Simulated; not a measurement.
## NbC (Niobocarbide, Fm-3m): thermal expansion from first principles

Aim: the lattice, expansion, heat capacity and bulk modulus of NbC (Niobocarbide) as it warms.

Program: an electronic-structure code. Level of theory: DFT LDA, scalar-relativistic, plane waves, PAW; PAW set soft_1. Results are calculated unless marked as measured.

## 1. Set-up

The structure is cubic, space group Fm-3m (No. 225). The conventional cell has a = 4.469 Å, b = 4.469 Å, c = 4.469 Å, α = 90.00°, β = 90.00°, γ = 90.00°. Nearest to Nb lie 6 C at 2.23 Å. C has 6 Nb at 2.23 Å nearest. Farther neighbours are not listed.

## 2. Probe on a coarse mesh

A cheap single point shows whether the cell is a metal or an insulator and how far it is from rest; that sets the k-mesh and the occupations of what follows.

Contents of input.yaml:

```yaml
crystal:
  lattice:
    - [0.0, 2.23455, 2.23455]
    - [2.23455, 0.0, 2.23455]
    - [2.23455, 2.23455, 0.0]
  atoms:
    - { symbol: Nb, position: [0.0, 0.0, 0.0] }
    - { symbol: C, position: [0.5, 0.5, 0.5] }
kpoints:
  mp_grid: { grid: [8, 8, 8] }
hamiltonian:
  xc: lda
  pseudopotentials: { kind: paw, paw: { folder: soft_1 }, xc_functional: pbe }
scf:
  occupations: { method: gaussian, width: 0.1 }
  lower_state_search: "off"
output:
  forces: true
  stress: true
  eigenvalues: true
```

Launch:

```bash
> dft run input.yaml --threads 8 --pin off --max-ram 16384MiB --backend cpu --events-out ev --progress --plain --runs-dir out
```

Numbers of over 12 decimals in the logs are rounded to 6 here.

The log of the run:

```text
Engine: dft, aarch64-unknown-linux-gnu
Pseudopotentials: kind: paw
Pseudopotential: Nb, paw, valence charge 13, recommended cutoff 420 eV (normal), soft_1/Nb.paw
Pseudopotential: C, paw, valence charge 4, recommended cutoff 420 eV (normal), soft_1/C.paw
Functional definition: SPW92
  exchange = slater_x
  correlation = pw_c
Crystal: 2 atoms, lattice volume = 22.315 Å³
Basis set: ecut = 420 eV, 411 PW (Γ)
Bands: 13, of which v1, the nominal top of the filled ones, is band 9 counted from 1 (8 counted from 0)
Symmetry: 48 space group operations
Space group: Fm-3m (ITA 225), of the structure as read, at distance tolerance 2.8e-5 Å
k-points: 29 of 512
Non-local potential: Nb, projectors of the file, l = 0: 3, l = 1: 2, l = 2: 2, l = 3: 1
Non-local potential: C, projectors of the file, l = 0: 2, l = 1: 2, l = 2: 1
PAW form: soft (Blöchl's): semilocal exchange-correlation on the pseudo side does not see the compensation charge
PAW frozen core: Nb, regenerated for the run's functional, and the local potential with it (the file was generated under x = pbe(κ = 0.804, μ = 0.219515), c = pbe(β = 0.066725))
PAW frozen core: C, regenerated for the run's functional, and the local potential with it (the file was generated under x = pbe(κ = 0.804, μ = 0.219515), c = pbe(β = 0.066725))
PAW one-centre angular grid: Nb, 590 points (default); XC on 64 Gauss nodes
PAW one-centre angular grid: C, 110 points (default); XC on 64 Gauss nodes
Initial density: superposition of atomic densities (chi_scale 0.1, normalization cell, long waves kept (reshape's long-wave potential 0.00 eV rms))
Initial wavefunctions: pseudopotential atomic-orbital guess
Functional: x = slater, c = lda
SCF iter   1: F=—  HF=-4689.074168 eV  |F-HF|=—  |Δ(HF+E_count)|=         —  Δρ=1.63e-1  dr2=8.64e0  ethr=3.10e-3  ⟨swp⟩=5.0  Hψ=1820  notcnv=0
preconditioner: auto → none  [metal: Δε(μ)=0.048 eV  Ē_g=10.627 eV  σ=0.100 eV  W_gap=0.26  n_scr=8 (ndim 8)  ℏωp=23.6 eV  f_vac=0.000  D(μ)=1.79/eV (n_scr^D=14)  sad-step TF]
SCF iter   2: F=—  HF=-4687.962169 eV  |F-HF|=—  |Δ(HF+E_count)|=    1.11e0  Δρ=1.16e-1  dr2=4.38e0  ethr=3.10e-3  ⟨swp⟩=2.1  Hψ=740  notcnv=0  defer=11
SCF iter   3: F=—  HF=-4686.876057 eV  |F-HF|=—  |Δ(HF+E_count)|=    1.09e0  Δρ=2.17e-2  dr2=1.45e-1  ethr=3.10e-3  ⟨swp⟩=2.6  Hψ=717  notcnv=0  defer=11
SCF iter   4: F=—  HF=-4686.844019 eV  |F-HF|=—  |Δ(HF+E_count)|=   3.20e-2  Δρ=1.62e-3  dr2=1.96e-4  ethr=8.53e-4  ⟨swp⟩=5.1  Hψ=3286  notcnv=0  defer=12
automatic band count: the SCF goes on with 17 bands, as 13 were too few: the levels above may hold too much charge
SCF iter   5: F=—  HF=-4686.843910 eV  |F-HF|=—  |Δ(HF+E_count)|=   1.09e-4  Δρ=3.06e-4  dr2=1.50e-5  ethr=1.15e-6  ⟨swp⟩=2.2  Hψ=832  notcnv=0  defer=12
SCF iter   6: F=—  HF=-4686.843913 eV  |F-HF|=—  |Δ(HF+E_count)|=   2.73e-6  Δρ=4.92e-5  dr2=6.73e-7  ethr=8.84e-8  ⟨swp⟩=1.4  Hψ=428  notcnv=0  defer=12
SCF iter   7: F=-4686.843913 eV  HF=-4686.843913 eV  |F-HF|=1.77e-8  |Δ(HF+E_count)|=   1.77e-7  Δρ=9.13e-6  dr2=2.13e-8  ethr=5.88e-10  ⟨swp⟩=7.3  Hψ=2237  notcnv=0
SCF 1 converged in 7 iterations: F = -4686.843913 eV  dr2 = 2.13e-8
  greatest PAW one-centre occupation: 0.997 electrons in one spin orbital (limit 2), on the Nb atom at site 0 (counted from 0), in its partial waves of l = 0
SCF converged after 7 iterations
Free energy (F): -4686.843913 eV
Harris-Foulkes:  -4686.843913 eV  (|F-HF|=1.77e-8)
Internal energy: -4686.839692 eV  (E = F + TS)
E sigma→0 (E₀):  -4686.841802 eV
Entropy (-TS):   -0.004221 eV (-2.110 meV/atom)
Fermi energy:    18.663946 eV
--- Per-component energies (eV) ---
  E_band       = -36.035220
  E_kinetic    = 460.563534
  E_local      = -654.154737  (includes V_loc(G=0)·N_el)
  E_nonlocal   = 120.939180
  E_hartree    = 212.244408
  E_xc         = -212.860666
  E_vxc        = -260.004807  (∫ρ·V_xc dr)
  E_paw        = -3065.010325  (= ΣΔE_a)
  E_vpaw       = -127.863381  (= ΣTr[D̂ρ^β])
  E_aug_tail   = 0.000046  (compensation charges beyond the density's cutoff)
  E_ewald      = -1549.049658
  E_core_change = 0.488526  (= ΣΔE_core)
  E_smearing   = -0.004221  (= −TS)
  E_closure    = 0.000000  (closes the sum)
  Σ components = -4686.843913   (vs F -4686.843913, Δ=0.00e0)
--- Forces (eV/Å), atoms counted from 1 ---
  atom   1  Nb    -0.00000000     0.00000000     0.00000000
  atom   2  C      0.00000000    -0.00000000    -0.00000000
  max |Σ_I F_I| component: 2.17e-30 eV/Å
--- Stress (GPa, compression-positive) ---
       -8.893531       0.000000       0.000000
        0.000000      -8.893531       0.000000
       -0.000000       0.000000      -8.893531
  P = ⅓ Tr σ = -8.8935 GPa (-88.935 kbar)
--- Band table (eV; the first three rows and the last of 29) ---
  k-point 0: bands = [... 5 lower, 17.1999, 17.1999, 17.1999, 18.3217, 18.3217, 18.3217, 18.8840, 18.8840, ... 4 higher]
  k-point 1: bands = [... 5 lower, 15.8718, 16.2623, 16.2623, 17.7964, 17.7964, 18.9610, 21.1192, 21.1192, ... 4 higher]
  k-point 2: bands = [... 5 lower, 13.8863, 14.7179, 14.7179, 18.7445, 18.7445, 19.7003, 23.8368, 23.8368, ... 4 higher]
  k-point 28: bands = [... 5 lower, 13.9006, 14.1694, 14.1694, 20.0613, 20.0613, 21.7698, 23.7210, 23.9983, ... 4 higher]
```

Elapsed: 0.79 s, on 8 threads of Arm Neoverse V2, shared host; peak memory 0.27 GiB; 1.6 s of CPU time.

Numbers from this step:

- pressure: -8.894 GPa
- volume per atom: 11.16 Å³/atom
- gap on the k-mesh: 0 eV

The start is under -8.9 GPa at this level and looks like a metal on this mesh.

## 3. A loose first relaxation

The start is far from rest, so a relaxation with loose thresholds first brings it near the minimum.

input.yaml: that of step 2 with these lines changed.

```diff
@@ -20 +20,6 @@
   eigenvalues: true
+relax:
+  adjacent_minimum: "off"
+  f_tol: 0.05
+  max_steps: 80
+  cell: { stress_tol: 0.5 }
```

The log of the run:

```text
[...]
Crystal: 2 atoms, lattice volume = 22.315 Å³
Basis set: ecut = 420 eV, 411 PW (Γ)
Bands: 13, of which v1, the nominal top of the filled ones, is band 9 counted from 1 (8 counted from 0)
Symmetry: 48 space group operations
[...]
k-points: 29 of 512
[...]
SCF iter   1: F=—  HF=-4689.074168 eV  |F-HF|=—  |Δ(HF+E_count)|=         —  Δρ=1.63e-1  dr2=8.64e0  ethr=3.10e-3  ⟨swp⟩=5.0  Hψ=1820  notcnv=0
[...]
SCF iter   7: F=-4686.843913 eV  HF=-4686.843913 eV  |F-HF|=1.77e-8  |Δ(HF+E_count)|=   1.77e-7  Δρ=9.13e-6  dr2=2.13e-8  ethr=5.88e-10  ⟨swp⟩=7.3  Hψ=2237  notcnv=0
SCF 1 converged in 7 iterations: F = -4686.843913 eV  dr2 = 2.13e-8
[...]
relax step   1: F+E_penalty+E_count = -4686.84391252 eV  Δ(F+E_penalty+E_count) = +0.000e0 eV  max|allowed force component| = 6.771e-30 eV/Å  Δτ_max = 0.0000 Å  P = -8.894 GPa  Ω = 22.315 Å³  (7 SCF iters, dr2 threshold 1.00e-7 eV, accepted)
Crystal: 2 atoms, lattice volume = 21.365 Å³
Bands: 17, of which v1, the nominal top of the filled ones, is band 9 counted from 1 (8 counted from 0)
[...]
iter 1 solved again at ethr=1.81e-4 eV; its pass at ethr=3.10e-3 eV (dr2=3.08e-2 eV) is discarded
[...]
SCF iter   6: F=-4686.857231 eV  HF=-4686.857231 eV  |F-HF|=5.73e-11  |Δ(HF+E_count)|=   3.45e-9  Δρ=5.87e-7  dr2=6.87e-11  ethr=2.49e-11  ⟨swp⟩=1.3  Hψ=1366  notcnv=0
SCF 2 converged in 6 iterations: F = -4686.857231 eV  dr2 = 6.87e-11
relax step   2: F+E_penalty+E_count = -4686.85723144 eV  Δ(F+E_penalty+E_count) = -1.332e-2 eV  max|allowed force component| = 9.203e-30 eV/Å  Δτ_max = 0.0000 Å  P = +5.280 GPa  Ω = 21.365 Å³  energy of the carried Pulay correction = +1.031e-3 eV  (6 SCF iters, dr2 threshold 2.00e-7 eV, accepted)
Crystal: 2 atoms, lattice volume = 21.710 Å³
[...]
SCF iter   6: F=-4686.862198 eV  HF=-4686.862198 eV  |F-HF|=3.64e-12  |Δ(HF+E_count)|=  4.62e-10  Δρ=2.19e-7  dr2=6.70e-12  ethr=2.99e-12  ⟨swp⟩=1.0  Hψ=1330  notcnv=0
SCF 3 converged in 6 iterations: F = -4686.862198 eV  dr2 = 6.70e-12
relax step   3: F+E_penalty+E_count = -4686.86219791 eV  Δ(F+E_penalty+E_count) = -4.966e-3 eV  max|allowed force component| = 3.024e-30 eV/Å  Δτ_max = 0.0000 Å  P = -0.229 GPa  Ω = 21.710 Å³  energy of the carried Pulay correction = +6.522e-4 eV  (6 SCF iters, dr2 threshold 2.00e-7 eV, accepted)
[...]
SCF iter   7: F=-4686.861655 eV  HF=-4686.861655 eV  |F-HF|=9.09e-13  |Δ(HF+E_count)|=  9.09e-13  Δρ=2.99e-10  dr2=2.26e-17  ethr=1.00e-12  ⟨swp⟩=1.0  Hψ=1102  notcnv=0
SCF 4 converged in 7 iterations: F = -4686.861655 eV  dr2 = 2.26e-17
relax step   4: F+E_penalty+E_count = -4686.86165543 eV  Δ(F+E_penalty+E_count) = +5.425e-4 eV  max|allowed force component| = 2.169e-30 eV/Å  Δτ_max = 0.0000 Å  P = -0.271 GPa  Ω = 21.710 Å³  stress off target by 2.71e-1 GPa  SCF on the basis re-selected at this cell (its energy is not comparable with the rows above)  (7 SCF iters)
basis re-selected at this cell: Δ(F+E_penalty+E_count) = +5.425e-4 eV, ΔP = -0.042 GPa vs the last step (what re-selecting the basis moved, of the pressure what is left beyond the Pulay correction that the steps carried, after the strain that the cell walked since its last selection, with what the two solves' SCF thresholds leave and, on support functions, any second-order correction that the steps lacked; it is no m [...]
SCF converged after 7 iterations
Free energy (F): -4686.861655 eV
[...]
Internal energy: -4686.857481 eV  (E = F + TS)
E sigma→0 (E₀):  -4686.859568 eV
Entropy (-TS):   -0.004174 eV (-2.087 meV/atom)
Fermi energy:    19.254700 eV
[...]
--- Stress (GPa, compression-positive) ---
       -0.270691      -0.000000      -0.000000
       -0.000000      -0.270691      -0.000000
       -0.000000      -0.000000      -0.270691
  P = ⅓ Tr σ = -0.2707 GPa (-2.707 kbar)
--- Band table (eV; the first three rows and the last of 29) ---
  k-point 0: bands = [... 5 lower, 17.7346, 17.7346, 17.7346, 18.8812, 18.8812, 18.8812, 19.4918, 19.4918, ... 4 higher]
  k-point 1: bands = [... 5 lower, 16.3791, 16.7753, 16.7753, 18.3528, 18.3528, 19.5489, 21.7811, 21.7811, ... 4 higher]
  k-point 2: bands = [... 5 lower, 14.3692, 15.1891, 15.1891, 19.3379, 19.3379, 20.3166, 24.5877, 24.5877, ... 4 higher]
  k-point 28: bands = [... 5 lower, 14.3701, 14.6841, 14.6841, 20.6974, 20.6974, 22.5035, 24.5198, 24.8583, ... 4 higher]
--- Relaxed structure (3 steps of the walk, 3 accepted, 1 SCFs on fresh bases) ---
  F+E_penalty+E_count = -4686.86165543 eV   max|allowed force component| = 2.169e-30 eV/Å   (the final SCF, on the basis selected at the relaxed cell)
  cell:  # Å, volume = 21.7095 Å³
    - [0, 2.214149, 2.214149]
    - [2.214149, 0, 2.214149]
    - [2.214149, 2.214149, 0]
  atoms:
    - { symbol: Nb, position: [0, 0, 0] }
    - { symbol: C, position: [0.5, 0.5, 0.5] }
```

Wall time 0.84 s (8 threads); peak memory 0.29 GiB.

Relaxation path:

```csv
step,energy less that of the first step (eV),largest force component (eV/Å),pressure (GPa),volume (Å³)
1,0.0000,0.0000,-8.89,22.32
2,-0.0133,0.0000,5.28,21.37
3,-0.0183,0.0000,-0.23,21.71
4*,-0.0177,0.0000,-0.27,21.71
```

Relaxation steps marked * repeat the geometry before them on a plane-wave basis chosen anew for their cell, so energy and pressure can jump there.

Forces are held to the 48 operations that the run works with; a distortion that breaks them can't arise in this run.

```csv
"conventional cell, symmetrised",before,after,change
a (Å),4.469,4.428,-0.9 %
b (Å),4.469,4.428,-0.9 %
c (Å),4.469,4.428,-0.9 %
volume (Å³/atom),11.16,10.85,-2.7 %
```

The relaxed structure:

```xyz
2
Lattice="0.0000 2.2141 2.2141 2.2141 0.0000 2.2141 2.2141 2.2141 0.0000" Properties=species:S:1:pos:R:3 pbc="T T T"
Nb    0.0000    0.0000    0.0000
C     2.2141    2.2141    2.2141
```

This step gave:

- pressure: -0.2707 GPa
- volume per atom: 10.85 Å³/atom

The relaxation ends with a pressure of -0.27 GPa.

## 4. Relaxation

Phonons are second derivatives about a minimum, so cell and atoms are relaxed first, inside the symmetry of the start.

input.yaml, the sections that differ from step 3:

```yaml
crystal:
  lattice:
    - [0.0, 2.2141488728, 2.2141488728]
    - [2.2141488728, 0.0, 2.2141488728]
    - [2.2141488728, 2.2141488728, 0.0]
  atoms:
    - { symbol: Nb, position: [0.0, 0.0, 0.0] }
    - { symbol: C, position: [0.5, 0.5, 0.5] }
kpoints:
  mp_grid: { grid: [16, 16, 16] }
output:
  forces: true
  stress: true
  eigenvalues: true
  write_density: true
  write_potential: true
  elf: true
  volumetric_format: npy
relax:
  adjacent_minimum: "off"
  f_tol: 0.005
  max_steps: 80
  cell: { stress_tol: 0.05 }
# hamiltonian, scf: as in step 3
```

The log of the run:

```text
[...]
Crystal: 2 atoms, lattice volume = 21.710 Å³
Basis set: ecut = 420 eV, 411 PW (Γ)
Bands: 13, of which v1, the nominal top of the filled ones, is band 9 counted from 1 (8 counted from 0)
Symmetry: 48 space group operations
[...]
k-points: 145 of 4096
[...]
SCF iter   1: F=—  HF=-4689.125803 eV  |F-HF|=—  |Δ(HF+E_count)|=         —  Δρ=1.68e-1  dr2=8.72e0  ethr=3.10e-3  ⟨swp⟩=5.0  Hψ=9174  notcnv=0
[...]
SCF iter   7: F=-4686.868574 eV  HF=-4686.868574 eV  |F-HF|=4.55e-10  |Δ(HF+E_count)|=   1.69e-8  Δρ=3.29e-6  dr2=1.51e-9  ethr=5.88e-10  ⟨swp⟩=9.7  Hψ=11966  notcnv=0
SCF 1 converged in 7 iterations: F = -4686.868574 eV  dr2 = 1.51e-9
[...]
relax step   1: F+E_penalty+E_count = -4686.86857356 eV  Δ(F+E_penalty+E_count) = +0.000e0 eV  max|allowed force component| = 5.193e-30 eV/Å  Δτ_max = 0.0000 Å  P = -0.296 GPa  Ω = 21.710 Å³  (7 SCF iters, dr2 threshold 1.00e-7 eV, accepted)
Crystal: 2 atoms, lattice volume = 21.681 Å³
[...]
SCF iter   6: F=-4686.868618 eV  HF=-4686.868618 eV  |F-HF|=9.09e-13  |Δ(HF+E_count)|=  2.73e-12  Δρ=5.99e-8  dr2=9.58e-13  ethr=1.00e-12  ⟨swp⟩=4.0  Hψ=7460  notcnv=0
SCF 2 converged in 6 iterations: F = -4686.868618 eV  dr2 = 9.58e-13
relax step   2: F+E_penalty+E_count = -4686.86861844 eV  Δ(F+E_penalty+E_count) = -4.488e-5 eV  max|allowed force component| = 2.925e-30 eV/Å  Δτ_max = 0.0000 Å  P = +0.141 GPa  Ω = 21.681 Å³  energy of the carried Pulay correction = +3.109e-5 eV  (6 SCF iters, dr2 threshold 2.00e-7 eV, accepted)
Crystal: 2 atoms, lattice volume = 21.690 Å³
[...]
SCF iter   6: F=-4686.868612 eV  HF=-4686.868612 eV  |F-HF|=0.00e0  |Δ(HF+E_count)|=  2.73e-12  Δρ=2.16e-8  dr2=1.18e-13  ethr=1.00e-12  ⟨swp⟩=3.5  Hψ=6614  notcnv=0
SCF 3 converged in 6 iterations: F = -4686.868612 eV  dr2 = 1.18e-13
relax step   3: F+E_penalty+E_count = -4686.86861244 eV  Δ(F+E_penalty+E_count) = +6.007e-6 eV  max|allowed force component| = 3.846e-30 eV/Å  Δτ_max = 0.0000 Å  P = -0.000 GPa  Ω = 21.690 Å³  energy of the carried Pulay correction = +2.107e-5 eV  (6 SCF iters, accepted)
[...]
SCF iter   1: F=—  HF=-4686.868605 eV  |F-HF|=—  |Δ(HF+E_count)|=         —  Δρ=1.30e-6  dr2=2.13e-10  ethr=2.91e-8  ⟨swp⟩=3.2  Hψ=15061  notcnv=0
eigensolver tolerance schedule: the retry pair's looser diagonalisation over-reported the residual by 23143.26 of it (diagonalisation noise at 0.28 of the residual, at the tolerance the schedule requests for it); recorded, not acted on — ethr = c·dr2/N_el stays at c = 1.0e-1
[...]
SCF iter   2: F=—  HF=-4686.868604 eV  |F-HF|=—  |Δ(HF+E_count)|=   6.76e-7  Δρ=5.79e-7  dr2=1.78e-11  ethr=1.26e-12  ⟨swp⟩=2.9  Hψ=3909  notcnv=0
[...]
SCF iter   7: F=-4686.868604 eV  HF=-4686.868604 eV  |F-HF|=9.09e-13  |Δ(HF+E_count)|=    0.00e0  Δρ=7.45e-10  dr2=1.23e-16  ethr=1.00e-12  ⟨swp⟩=1.8  Hψ=4694  notcnv=0
SCF 4 converged in 7 iterations: F = -4686.868604 eV  dr2 = 1.23e-16
relax step   4: F+E_penalty+E_count = -4686.86860383 eV  Δ(F+E_penalty+E_count) = +8.606e-6 eV  max|allowed force component| = 2.104e-30 eV/Å  Δτ_max = 0.0000 Å  P = -0.002 GPa  Ω = 21.690 Å³  stress off target by 1.53e-3 GPa  SCF on the basis re-selected at this cell (its energy is not comparable with the rows above)  (7 SCF iters)
[...]
SCF converged after 7 iterations
Free energy (F): -4686.868604 eV
[...]
Internal energy: -4686.865032 eV  (E = F + TS)
E sigma→0 (E₀):  -4686.866818 eV
Entropy (-TS):   -0.003571 eV (-1.786 meV/atom)
Fermi energy:    19.111645 eV
[...]
--- Stress (GPa, compression-positive) ---
       -0.001532      -0.000000      -0.000000
       -0.000000      -0.001532       0.000000
       -0.000000      -0.000000      -0.001532
  P = ⅓ Tr σ = -0.0015 GPa (-0.015 kbar)
--- Band table (eV; the first three rows and the last of 145) ---
  k-point 0: bands = [... 5 lower, 17.7524, 17.7524, 17.7524, 18.9001, 18.9001, 18.9001, 19.5130, 19.5130]
  k-point 1: bands = [... 5 lower, 17.2873, 17.5896, 17.5896, 18.3017, 18.3017, 19.1751, 20.4776, 20.4776]
  k-point 2: bands = [... 5 lower, 16.3961, 16.7928, 16.7928, 18.3716, 18.3716, 19.5686, 21.8038, 21.8038]
  k-point 144: bands = [... 5 lower, 14.3861, 14.7012, 14.7012, 20.7188, 20.7188, 22.5283, 24.5471, 24.8879]
--- Relaxed structure (3 steps of the walk, 3 accepted, 1 SCFs on fresh bases) ---
[...]
cell:  # Å, volume = 21.6903 Å³
    - [0, 2.213495, 2.213495]
    - [2.213495, 0, 2.213495]
    - [2.213495, 2.213495, 0]
  atoms:
    - { symbol: Nb, position: [0, 0, 0] }
    - { symbol: C, position: [0.5, 0.5, 0.5] }
```

Wall time 1.8 s (8 threads); peak memory 0.36 GiB; 11 s of CPU time.

Little changed from the start: no atom moved by 0.005 Å and no cell edge by 0.1 %.

This step gave:

| Quantity | Value |
| --- | --- |
| pressure | -0.001532 GPa |

ELF in the ac plane of the conventional cell at fractional y = 0.000, with atoms of Nb and C within 0.2 Å of it. It is the smooth field of the valence electrons, not physical close to the nuclei.

Ten even steps from '0' (0.10) to '9' (0.76), each cell a mean:
```
59727942794496
98416999983279
43114677652124
43321122211234
99731477621589
68933898962697
06944952872792
27944965972794
99832799841699
76521244311467
22112344332112
76215899973147
89626976893389
28727920694495
```
Columns run along a (4.4 Å), rows up along c (4.4 Å), edges of the conventional cell, whose origin can differ from the input's. Atoms in or near the plane, at fractional coordinates: Nb at (0.00, 0.00), Nb at (0.50, 0.50), C at (0.50, 0.00), C at (0.00, 0.50).

Valence density in the ac plane of the conventional cell at fractional y = 0.000, with atoms of Nb and C within 0.2 Å of it. It is the smooth field of the valence electrons, not physical close to the nuclei.

Ten even steps from '_' (0.2 e/Å³) to '@' (5.1 e/Å³), each cell a mean:
```
@@%%--____..::::::..__..**@@
##==..____....::..______--**
::..______________________..
____________________________
..________..--==::________..
::::____..==%%@@##::____..::
::::..__::##@@@@@@==____::::
::::..__..**@@@@%%--____..::
::..______--**##==..____....
____________..::..__________
____________________________
==::________....________..--
@@##::____..::::::____..==%%
@@@@==____::::::::..__::##@@
```
Columns run along a (4.4 Å), rows up along c (4.4 Å), edges of the conventional cell, whose origin can differ from the input's. Atoms in or near the plane, at fractional coordinates: Nb at (0.00, 0.00), Nb at (0.50, 0.50), C at (0.50, 0.00), C at (0.00, 0.50).

Electrostatic potential energy in the ac plane of the conventional cell at fractional y = 0.000, with atoms of Nb and C within 0.2 Å of it. With pseudopotentials it is smooth inside the atoms' cores, unlike the true potential.

Values in eV, 14 rows by 14 columns, each cell a mean:
```
-55 -45 -19   6  13  -5 -35 -42 -21   8  12  -5 -33 -53
-37 -26  -5  12  17  11  -5 -10   3  15  15   5 -16 -33
 -8   0  10  16  18  17  13  12  15  18  18  14   5  -5
 12  14  17  18  16  12   6   5   9  15  17  18  15  12
  5  12  17  17  10  -5 -19 -23 -13   3  15  18  15   8
-28 -10  12  14   0 -26 -45 -49 -37 -13   9  15   3 -21
-49 -28   5  12  -8 -37 -55 -56 -49 -23   5  12 -10 -42
-42 -21   8  12  -5 -33 -53 -55 -45 -19   6  13  -5 -35
-10   3  15  15   5 -16 -33 -37 -26  -5  12  17  11  -5
 12  15  18  18  14   5  -5  -8   0  10  16  18  17  13
  5   9  15  17  18  15  12  12  14  17  18  16  12   6
-23 -13   3  15  18  15   8   5  12  17  17  10  -5 -19
-49 -37 -13   9  15   3 -21 -28 -10  12  14   0 -26 -45
-56 -49 -23   5  12 -10 -42 -49 -28   5  12  -8 -37 -55
```
Columns run along a (4.4 Å; values clipped at the 3rd and 97th percentile), rows up along c (4.4 Å), edges of the conventional cell, whose origin can differ from the input's. Atoms in or near the plane, at fractional coordinates: Nb at (0.00, 0.00), Nb at (0.50, 0.50), C at (0.50, 0.00), C at (0.00, 0.50).

[end of part 1 of 2]

[Logs are printed without paths, hosts, clocks, repeated set-up lines and the standing remarks that a program may print on its own settings, such as how far it seeks lower states.]

[Hosts, paths, dates, database ids (printed as entryN), source tags and the programs' standing remarks are cut or masked in the printed files.]

[A step with changed settings may run another functional than the one named; its input shows which.]
